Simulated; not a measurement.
## AlN: electronic free energy of the static lattice less the lowest against volume, fitted and tested on a withheld row

System: AlN, 1 Al and 1 N in the cell, space group Fm-3m. From the study “AlN: band edges against volume”.

Method: DFT r2SCAN, scalar-relativistic, plane waves, PAW; PAW set soft_1. Settings shared by all rows: cutoff 600 eV, 8×8×8 k-mesh, Gaussian occupations, smearing width 0.01 eV, PAW set soft 1. A parabola through the 5 volumes nearest rest with the conduction minimum at X gives dE_g/dlnV = -9.94 eV at V/V0 = 1, and the pressures give a bulk modulus of 277 GPa there, so the gap moves by 36 meV/GPa. Semilocal functionals usually give gaps that are too small, and light masses that are too light along with them. Without spin–orbit coupling the valence top is threefold; the coupling would split off one band and change the heavy-hole masses.

Each row is one run; the cell is scaled evenly and the fractional positions agree within 0.0002.

Computed values, one withheld (times on 4 threads of Arm Neoverse V1, shared host):

```tsv
volume (Å³/atom)	electronic free energy of the static lattice less the lowest (meV/atom)	time
7.2349	125.4	0.85 s
7.4815	66.8	0.82 s
7.7282	?	0.83 s
7.8926	12.1	0.83 s
8.057	2.9	0.83 s
8.2215	0.0	0.82 s
8.3859	2.7	0.83 s
8.5503	10.6	0.84 s
8.7148	23.2	0.83 s
```

**Question.** Fit the rows given and predict the electronic free energy of the static lattice less the lowest at volume = 7.7282 Å³/atom.

**Law.** Energy against volume follows the Birch–Murnaghan form, which is a polynomial in the Eulerian strain: third order, a cubic in t = (V/8.057)^(−2/3) − 1. In symbols, E = c0 + c1 t + c2 t² + c3 t³, with electronic free energy of the static lattice less the lowest in meV/atom.

**Fit.** Least squares on 8 rows gives c0 = 2.9039, c1 = 437.462, c2 = 16333.2 and c3 = -1045.54.

```tsv
volume (Å³/atom)	t	computed	fit	computed − fit
7.2349	0.074387	125.4	125.39	0.01
7.4815	0.050646	66.8	66.82	-0.02
7.8926	0.013839	12.1	12.08	0.02
8.057	0	2.9	2.90	0.00
8.2215	-0.013384	0.0	-0.02	0.02
8.3859	-0.026321	2.7	2.72	-0.02
8.5503	-0.038842	10.6	10.62	-0.02
8.7148	-0.050976	23.2	23.18	0.02
```

The slope vanishes at t = -0.01337, so the minimum lies at V = 8.057 × (1 + t)^(−3/2) = 8.221 Å³/atom. There B = V d²E/dV² = (4/9)(1 + t)² (d²E/dt²) / V = 276 GPa.

**Prediction.** At volume = 7.7282 Å³/atom, t = 0.028166, so the law predicts 28.16 meV/atom. The computed value is 28.2 meV/atom, within one unit of its last digit of the prediction. The row lies between fitted rows, so this is an interpolation. The miss is of the size of the rounding of the printed values.

[Launcher and loader lines and one remark on files are left out of these logs.]

[Logs are printed without paths, hosts, clocks, repeated set-up lines and the standing remarks that a program may print on its own settings, such as how far it seeks lower states.]

[Hosts, paths, dates, database ids (printed as entryN), source tags and the programs' standing remarks are cut or masked in the printed files.]
